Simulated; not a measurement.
# Lattice dynamics of LiBr (Fm-3m)

How does LiBr (Fm-3m) vibrate, and is this structure a minimum?

Method: DFT PBE, scalar-relativistic, plane waves, PAW.

Most raw output is cut from this account.

## Step 1: The starting structure

It takes space group Fm-3m (No. 225, cubic). The conventional cell has a = 5.501 Å, b = 5.501 Å, c = 5.501 Å, α = 90.00°, β = 90.00°, γ = 90.00°. Nearest to Li lie 6 Br at 2.75 Å. Nearest to Br lie 6 Li at 2.75 Å. Farther neighbours and most contacts between anions are not listed.

Structure file:

```cif
data_structure
_symmetry_space_group_name_H-M 'P 1'
_symmetry_Int_Tables_number 1
_cell_length_a 3.8900
_cell_length_b 3.8900
_cell_length_c 3.8900
_cell_angle_alpha 60.000
_cell_angle_beta 60.000
_cell_angle_gamma 60.000
_cell_volume 41.62
loop_
_atom_site_label
_atom_site_type_symbol
_atom_site_fract_x
_atom_site_fract_y
_atom_site_fract_z
_atom_site_occupancy
Li1 Li 0.00000 0.00000 0.00000 1
Br2 Br 0.50000 0.50000 0.50000 1
```

## Step 2: Bringing the structure to rest

Harmonic phonons are second derivatives at a point where the forces vanish, and they are wanted at zero stress, so atoms and cell are relaxed first.

File input.yaml:

```yaml
crystal:
  lattice:
    - [0.0, 2.75065, 2.75065]
    - [2.75065, 0.0, 2.75065]
    - [2.75065, 2.75065, 0.0]
  atoms:
    - { symbol: Li, position: [0.0, 0.0, 0.0] }
    - { symbol: Br, position: [0.5, 0.5, 0.5] }
kpoints:
  mp_grid: { grid: [6, 6, 6] }
hamiltonian:
  xc: pbe
scf:
  occupations: { method: gaussian, width: 0.02 }
output:
  forces: true
  stress: true
  eigenvalues: true
  write_density: true
  write_potential: true
  elf: true
  volumetric_format: npy
relax:
  adjacent_minimum: "off"
  f_tol: 0.005
  max_steps: 80
  cell: { stress_tol: 0.05 }
```

Command:

```sh
> dft run input.yaml --threads 4 --pin off --max-ram 7168MiB --backend cpu --events-out ev --progress --plain --runs-dir out
```

Wall time 0.8 s (4 threads of Arm Neoverse V1, shared host); peak memory 0.29 GiB.

The steps of the relaxation:

```
step  energy less that of the first step (eV)  largest force component (eV/Å)  pressure (GPa)  volume (Å³)
   1                                   0.0000                          0.0000            0.14        41.62
   2                                  -0.0001                          0.0000            0.00        41.85
  3*                                  -0.0001                          0.0000            0.00        41.85
```

Relaxation steps marked * repeat the geometry before them on a plane-wave basis chosen anew for their cell, so energy and pressure can jump there.

Forces are held to the 48 operations that the run works with; a distortion that breaks them can't arise in this run.

```
conventional cell, symmetrised  before  after  change
                         a (Å)   5.501  5.511  +0.2 %
                         b (Å)   5.501  5.511  +0.2 %
                         c (Å)   5.501  5.511  +0.2 %
              volume (Å³/atom)   20.81  20.92  +0.5 %
```

The relaxed structure:

```xyz
2
Lattice="0.0000 2.7556 2.7556 2.7556 0.0000 2.7556 2.7556 2.7556 0.0000" Properties=species:S:1:pos:R:3 pbc="T T T"
Li    0.0000    0.0000    0.0000
Br    2.7556    2.7556    2.7556
```

This step gave:

```yaml
pressure: 0.001880 GPa
gap_on_the_k_mesh: 4.914 eV
volume_per_atom: 20.92 Å³
direct_gap_on_mesh: 4.914 eV
```

ELF in the ac plane of the conventional cell at fractional y = 0.000, with atoms of Li and Br within 0.2 Å of it. It is the smooth field of the valence electrons, not physical close to the nuclei.

Ten even steps from '_' (0.33 × 1e-1) to '@' (9.80 × 1e-1), each cell a mean:
```
@@==__==%%%%==__::##%%**....%%
::____::**%%%%**##%%##==____..
....____--##%%%%%%##++..____..
**++--____--**##**==..__..==**
%%%%**--____......____..++##%%
##%%%%**::____....____==##%%##
..++%%##--__==@@##....**%%##::
__==%%%%==__**@@@@....##%%**__
--##%%##--__::**==__..**%%%%==
%%%%##++..____________--##%%%%
%%##++..__..--==--::____--**%%
==--..__..++##%%##**--____::==
______..++##%%%%%%%%**--______
++::__--##%%##==++%%%%++..__==
@@++__==%%%%--__..##%%**..::@@
```
Columns run along a (5.5 Å), rows up along c (5.5 Å), edges of the conventional cell, whose origin can differ from the input's. Atoms in or near the plane, at fractional coordinates: Li at (0.00, 0.00), Li at (0.50, 0.50), Br at (0.50, 0.00), Br at (0.00, 0.50).

Valence density in the ac plane of the conventional cell at fractional y = 0.000, with atoms of Li and Br within 0.2 Å of it. It is the smooth field of the valence electrons, not physical close to the nuclei.

Ten steps, logarithmic in the rise over the least value, from '_' (0.0 e/Å³) to '@' (7.1 e/Å³), each cell a mean:
```
%%++__..--++++==++++==::__::%%
--..____::==++++++++--..____::
________..::======--::________
::....____..::::::..______..::
====::..________________::--==
++++==::____..--::____..--++++
==++++--..__++%%##::__::==++++
--++++--....##@@%%--__::==++==
++++++--..__--##++..__::==++++
++++--..______..______..::==++
----::______......______..::--
....______..------::..______..
________::--++++++==::..______
**--__..--++++++++++==..__..++
@@**__..--++++--==++==::__--%%
```
Columns run along a (5.5 Å), rows up along c (5.5 Å), edges of the conventional cell, whose origin can differ from the input's. Atoms in or near the plane, at fractional coordinates: Li at (0.00, 0.00), Li at (0.50, 0.50), Br at (0.50, 0.00), Br at (0.00, 0.50).

Electrostatic potential energy in the ac plane of the conventional cell at fractional y = 0.000, with atoms of Li and Br within 0.2 Å of it. With pseudopotentials it is smooth inside the atoms' cores, unlike the true potential.

Ten even steps from '0' (-72 eV) to '9' (7 eV), each cell a mean:
```
579996100489986
789998534799998
999999988999999
999999999999999
899999999999998
368999888999974
027999756899840
016998645899830
138999767899951
689999989999986
999999999999999
999999999999999
999999867899999
689998312699987
469996100389975
```
Columns run along a (5.5 Å; values clipped at the 3rd and 97th percentile), rows up along c (5.5 Å), edges of the conventional cell, whose origin can differ from the input's. Atoms in or near the plane, at fractional coordinates: Li at (0.00, 0.00), Li at (0.50, 0.50), Br at (0.50, 0.00), Br at (0.00, 0.50).

In this step the volume went from 20.81 to 20.92 Å³/atom.

## Step 3: Relaxing to small forces for the phonons

Phonons need a cell at rest on their own settings, so the relaxation is repeated with tight tolerances on forces and stress, using the mesh and the filling of the phonon run that follows.

File input.yaml:

```yaml
crystal:
  lattice:
    - [0.0, 2.755611591, 2.755611591]
    - [2.755611591, 0.0, 2.755611591]
    - [2.755611591, 2.755611591, 0.0]
  atoms:
    - { symbol: Li, position: [0.0, 0.0, 0.0] }
    - { symbol: Br, position: [0.5, 0.5, 0.5] }
kpoints:
  mp_grid: { grid: [6, 6, 6] }
hamiltonian:
  xc: pbe
scf:
  occupations: { method: fixed }
output:
  forces: true
  stress: true
  eigenvalues: true
relax:
  adjacent_minimum: "off"
  f_tol: 0.001
  max_steps: 60
  cell: { stress_tol: 0.01 }
```

Wall time 0.61 s (4 threads); peak memory 0.28 GiB.

Little changed from the start: no atom moved by 0.005 Å and no cell edge by 0.1 %.

Numbers from this step:

```
pressure : 0.001879 GPa
```

The forces vanish by symmetry and the pressure is 0.002 GPa, within the tolerances set. The cell now holds 20.92 Å³/atom.

## Step 4: Linear response at the zone centre

The zone centre is the only wavevector solved here; it holds the modes that light can see, as far as symmetry allows. The response to a homogeneous field gives the Born charges and the dielectric tensor.

input.yaml, the sections that differ from step 3:

```yaml
output:
  eigenvalues: true
phonons:
  method: dfpt
  dielectric: true
  rigid_motions: translations
# crystal, kpoints, hamiltonian, scf: as in step 3
# relax: removed
```

Elapsed: 4.5 s, on 4 threads; peak memory 0.35 GiB.

This step gave:

```yaml
sum_rule_residual_before_enforcement: 6.70e-5 eV/Å²
miss_of_the_charge_sum_rule: 4.43e-4 e
estimated_error_of_the_dielectric_tensor: 0.007768
estimated_error_of_the_born_charges: 0.007725 e
point_group: m-3m
highest_optical_mode_at_the_zone_centre_no_lo_to_term: 140.7 cm⁻¹
lowest_optical_zone_centre_mode: 140.7 cm⁻¹
mean_high_frequency_dielectric_constant: 3.414
largest_born_charge_third_of_the_trace: 1.241 e
mean_static_dielectric_constant: 17.73
top_of_the_zone_centre_spectrum_with_the_field: 320.6 cm⁻¹
```

Without the LO-TO term. Patterns of degenerate modes are one choice out of their space. Modes at Γ, with each element's share of the kinetic energy:

```
mode  frequency (cm⁻¹)  symmetry  Li %  Br %
   1               0.0  acoustic     8    92
   2               0.0  acoustic     8    92
   3               0.0  acoustic     8    92
   4             140.7       T1u    92     8
   5             140.7       T1u    92     8
   6             140.7       T1u    92     8
```

Displacements in mode 5 (140.7 cm⁻¹), the largest set to 1:
```
Li1  1.00  0.00  0.00
Br2 -0.09  0.00  0.00
```

Optical modes at the zone centre, without and with the macroscopic field of the longitudinal modes; each column is sorted by frequency, so a row need not hold one and the same mode. Modes with and without the field, by row:

```
rank among optical modes  no field (cm⁻¹)  q along (1, 0, 0) (cm⁻¹)
                       1            140.7                     140.7
                       2            140.7                     140.7
                       3            140.7                     320.6
```

Born charge (rows field, columns displacement) (e), principal values of the symmetric part by kind of site:

```
atom  atoms with these values    low  middle   high   mean
 Li1                        1   1.24    1.24   1.24   1.24
 Br2                        1  -1.24   -1.24  -1.24  -1.24
```

In full for Li1:

```
1.24 0.00 0.00
0.00 1.24 0.00
0.00 0.00 1.24
```

High-frequency dielectric tensor:

```
3.41 0.00 0.00
0.00 3.41 0.00
0.00 0.00 3.41
```

Static dielectric tensor (ions relaxed, fixed cell):

```
17.73  0.00  0.00
 0.00 17.73  0.00
 0.00  0.00 17.73
```

Transverse modes. Infrared lines, with heights relative to the strongest:

```
position (cm⁻¹)  label  relative intensity
            141    T1u                 100
```

Before it was imposed, the acoustic sum rule was missed by 6.7e-5 eV/Å² and the charge sum rule by 4.4e-4 e. Small misses are needed for a sound result but don't prove that mesh and cutoff are converged. The lowest optical mode is real, 141 cm⁻¹.

## Step 5: Results

* space group after relaxation (within 0.01 Å): Fm-3m
* volume per atom: 20.9 Å³
* gap on the k-mesh: 4.91 eV
* highest optical mode at the zone centre (no LO-TO term): 141 cm⁻¹
* top of the zone-centre spectrum with the field: 321 cm⁻¹
* lowest optical zone-centre mode: 141 cm⁻¹
* mean high-frequency dielectric constant: 3.41
* mean static dielectric constant: 17.7
* largest Born charge (third of the trace): 1.24 e
* imaginary modes at Γ (the only wavevector solved): none

The structure is stable against zone-centre distortions, since no mode there is imaginary; other wavevectors were not solved, so zone-boundary instabilities are untested. Without the field, the optical modes at Γ form one degenerate level at 141 cm⁻¹. No dispersion was computed. The highest mode in this list at Γ, 140.7 cm⁻¹, is mostly motion of Li (92 % of the kinetic energy). With the macroscopic field of the longitudinal modes the top of the zone-centre spectrum lies at 321 cm⁻¹, against 141 cm⁻¹ without it. Lattice motion raises the mean dielectric constant from 3.414 to 17.73. The strongest infrared line is at 141 cm⁻¹. These are harmonic frequencies at zero temperature: anharmonic shifts, linewidths and thermal expansion are left out.

[Logs are printed without paths, hosts, clocks, repeated set-up lines and the standing remarks that a program may print on its own settings, such as how far it seeks lower states.]

[Hosts, paths, dates, database ids (printed as entryN), source tags and the programs' standing remarks are cut or masked in the printed files.]
